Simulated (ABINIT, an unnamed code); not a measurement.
# A GW chain in ABINIT: NaHO (Cmcm), part 3 of 3

Aim: the G0W0 gap of NaHO (Cmcm) on LDA, step by step.

ABINIT 10.8.3; LDA and many-body steps on it, plane waves. Known limits of the many-body steps: not at the basis limit; coarse k mesh.

So far. Step 4 (Empty states on the mesh, 4×4×4 mesh, 207 bands): On this mesh the gap is 2.901 eV. Step 5 (Screening, 4×4×4 mesh, 199 bands, screening to 217.7 eV): Local fields lower ε∞ by 7 %. On a Γ-centred mesh this coarse the value itself is usually too large, while a short band sum pulls it down.

### 6. Self-energy, 4×4×4 mesh, 199 bands, screening to 217.7 eV

The self-energy is evaluated for the states that the input lists, and the levels follow from it, in one-shot runs by the linearised quasiparticle equation.

This step: G0W0 on LDA, plane waves, norm-conserving pseudopotentials.

Input file run.abi:

```
acell 3*1.0 Angstrom
rprim 
  1.684293693600 -5.451258420600 0.000000000000
  1.684293693600 5.451258420600 0.000000000000
  0.000000000000 0.000000000000 3.353144600000
ntypat 3
znucl 11 1 8
natom 6
typat 1 1 2 2 3 3
xred 
  0.339311000000 0.660689000000 0.250000000000
  0.660689000000 0.339311000000 0.750000000000
  0.041956340000 0.958043660000 0.250000000000
  0.958043660000 0.041956340000 0.750000000000
  0.869525650000 0.130474350000 0.750000000000
  0.130474350000 0.869525650000 0.250000000000
pp_dirpath "pseudos"
pseudos "Na.upf, H.upf, O.upf"
ecut 38
ngkpt 4 4 4
nshiftk 1
shiftk 0 0 0
kptopt 1
chksymbreak 0
istwfk *1
occopt 1
irdwfk 1
optdriver 4
nband 199
gwcalctyp 0
ecutsigx 38
symsigma 1
nkptgw 1
kptgw 
  0.0000000000 0.0000000000 0.0000000000
bdgw 
  15 18
ecuteps 8
irdscr 1
ppmodel 1
indata_prefix "in"
outdata_prefix "out"
tmpdata_prefix "tmp"
fftgw 31
```

Launch:

```console
$ OMP_NUM_THREADS=1 mpirun -n 8 abinit run.abi > log
```

Numbers of over 12 decimals in the logs are rounded to 6 here.

Log:

```text
.Version 10.8.3 of ABINIT. v10.8.2 released Aug 2026.

 Symmetries : space group Cm c m (# 63); Bravais oC (1-face-center ortho.)
[... echo of the input left out ...]
== DATASET  1 ==================================================================
-   mpi_nproc: 8, omp_nthreads: 1 (-1 if OMP is not activated)

--- !DatasetInfo
iteration_state: {dtset: 1, }
dimensions: {natom: 6, nkpt: 21, mband: 199, nsppol: 1, nspinor: 1, nspden: 1, mpw: 4672, }
cutoff_energies: {ecut:  38.0, pawecutdg:  -1.0, }
electrons: {nelect:   3.20000000E+01, charge:   0.00000000E+00, occopt:   1.00000000E+00, tsmear:   1.00000000E-02, }

 SIGMA: Calculation of the GW corrections

 Based on a program developped by R.W. Godby, V. Olevano, G. Onida, and L. Reining.
 Incorporated in ABINIT by V. Olevano, G.-M. Rignanese, and M. Torrent.
.Using double precision arithmetic ; gwpc =  8

[... cell and pseudopotentials left out ...]
--------------------------------------------------------------------------------

 ==== K-mesh for the wavefunctions ====
 Number of points in the irreducible wedge :    21
[... list of points left out ...]
 Together with  8 symmetry operations and time-reversal symmetry
 yields    64 points in the full Brillouin Zone.

 ==== Q-mesh for screening function ====
 Number of points in the irreducible wedge :    21
[... list of points left out ...]
 Together with  8 symmetry operations and time-reversal symmetry
 yields    64 points in the full Brillouin Zone.

 vcoul_init : cutoff-mode = AUXILIARY_FUNCTION
 q-points for optical limit:   1
     1)      0.000010    0.000020    0.000030
 setmesh: FFT mesh size selected  =    36x   36x   36
          total number of points  =        46656

 Number of electrons calculated from density =   32.0000; Expected =   32.0000
 average of density, n =  0.077012
 r_s =    1.4581
 omega_plasma =   26.7691 [eV]

 === KS Band Gaps ===
  >>>> For spin  1
   Minimum direct gap =   2.9007 [eV], located at k-point      :   0.0000  0.0000  0.0000
   Fundamental gap    =   2.9007 [eV], Top of valence bands at :   0.0000  0.0000  0.0000
                                       Bottom of conduction at :   0.0000  0.0000  0.0000
 SIGMA fundamental parameters:
 PLASMON POLE MODEL  1
 number of plane-waves for SigmaX                 4649
 number of plane-waves for SigmaC and W            425
 number of plane-waves for wavefunctions          4649
 number of bands                                   199
 number of independent spin polarizations            1
 number of spinorial components                      1
 number of k-points in IBZ                          21
 number of q-points in IBZ                          21
 number of symmetry operations                       8
 number of k-points in BZ                           64
 number of q-points in BZ                           64
 number of frequencies for dSigma/dE                 9
 frequency step for dSigma/dE [eV]                0.25
 number of omega for Sigma on real axis              0
 max omega for Sigma on real axis  [eV]           0.00
 zcut for avoiding poles [eV]                     0.10

 EPSILON^-1 parameters (SCR file):
 dimension of the eps^-1 matrix on file            425
 dimension of the eps^-1 matrix used               425
 number of plane-waves for wavefunctions          4649
 number of bands                                   199
 number of q-points in IBZ                          21
 number of frequencies                               2
 number of real frequencies                          1
 number of imag frequencies                          1

 matrix elements of self-energy operator (all in [eV])

 Perturbative Calculation

--- !SelfEnergy_ee
iteration_state: {dtset: 1, }
kpoint     : [   0.000,    0.000,    0.000, ]
spin       : 1
KS_gap     :    2.901
QP_gap     :    5.988
Delta_QP_KS:    3.087
data: !SigmaeeData |
     Band     E0 <VxcDFT>   SigX SigC(E0)      Z dSigC/dE  Sig(E)    E-E0       E
       15  -0.572 -18.965 -25.232   3.999   0.787  -0.271 -20.749  -1.784  -2.356
       16  -0.368 -19.236 -25.341   3.942   0.786  -0.272 -20.936  -1.700  -2.069
       17   2.532 -10.210  -5.699  -2.904   0.863  -0.159  -8.823   1.387   3.919
       18   8.191  -9.728  -4.407  -3.386   0.867  -0.154  -8.050   1.678   9.869

== END DATASET(S) ==============================================================
================================================================================

 -outvars: echo values of variables after computation  --------
           etotal      0.0000000000E+00
            nband         199
             nkpt          21
          spgroup          63
 [... the other variables as echoed above ...]

 Calculation completed.
```

This step gave:

- G0W0 gap on the points computed: 5.988 eV
- starting gap on the mesh: 2.901 eV
- k of the valence top: 0, 0, 0
- k of the conduction bottom: 0, 0, 0
- Z at the valence top: 0.786
- Z at the conduction bottom: 0.863
- least direct G0W0 gap on the computed points: 5.988 eV

The gap on the mesh goes from 2.90 eV to 5.99 eV, a correction of +3.09 eV.

Limits: finite bands, cutoff and mesh; coarse k mesh. v1 is the top filled band, c1 the lowest empty one. The levels before and after the correction (eV, zero at the valence-band top of each column):

```
           conduction bottom  valence top
Kohn-Sham               2.90         0.00
     G0W0               5.99         0.00
```

```csv
,level,energy (eV)
Kohn-Sham,Γ v2,-0.204
Kohn-Sham,Γ v1,0.000
Kohn-Sham,Γ c1,2.901
Kohn-Sham,Γ c2,8.560
G0W0,Γ v2,-0.287
G0W0,Γ v1,0.000
G0W0,Γ c1,5.988
G0W0,Γ c2,11.938
```

### 8. Summary of results

```
LDA gap              : 2.90 eV, direct
G0W0 gap on the mesh : 5.99 eV
GW settings          : 4×4×4 mesh, 199 bands, screening to 217.7 eV, Godby-Needs plasmon pole
known limits         : not at the basis limit; coarse k mesh
```

**Reading.** G0W0 moves the gap on the mesh from 2.90 eV to 5.99 eV (+3.09 eV), with Z of 0.79 and 0.86 at the edges. Local fields lower the RPA ε∞ on this mesh from 2.63 to 2.45; a Γ-centred mesh this coarse tends to raise both, most where the direct gap is narrow, while a short band sum lowers them. Only 1 of the mesh's irreducible points was corrected, so a valley elsewhere could overtake. Bands and cutoff are finite, so the gap is not at the basis limit. The miss can reach some tenths of an eV and take either sign; the mesh is an error of its own. In the G0W0 run levels were corrected at 1 k point alone, so a gap called «on the mesh» is the least over those, and an edge elsewhere would be missed. The 4×4×4 mesh is coarse for this cell, which bears on the long-range parts of exchange and screening.

[Paths, hosts, dates, memory and timing lines, banners, echoed tables and standing remarks are left out of the program output.]

[Logs are printed without paths, hosts, clocks, repeated set-up lines and the standing remarks that a program may print on its own settings, such as how far it seeks lower states.]

[Runs of the session that timed out or met a known fault of the program may be left out.]

[Hosts, paths, dates, database ids (printed as entryN), source tags and the programs' standing remarks are cut or masked in the printed files.]

[G0W0 gaps are taken among the corrected bands and points alone; a level outside them can change the order at an edge.]

[Where the unnamed code stands beside ABINIT at settings called matched, ABINIT's density can come from a denser mesh and the files from another edition; pairs whose starting gaps differed by over 0.03 eV were left out, so agreement reads better than it is.]
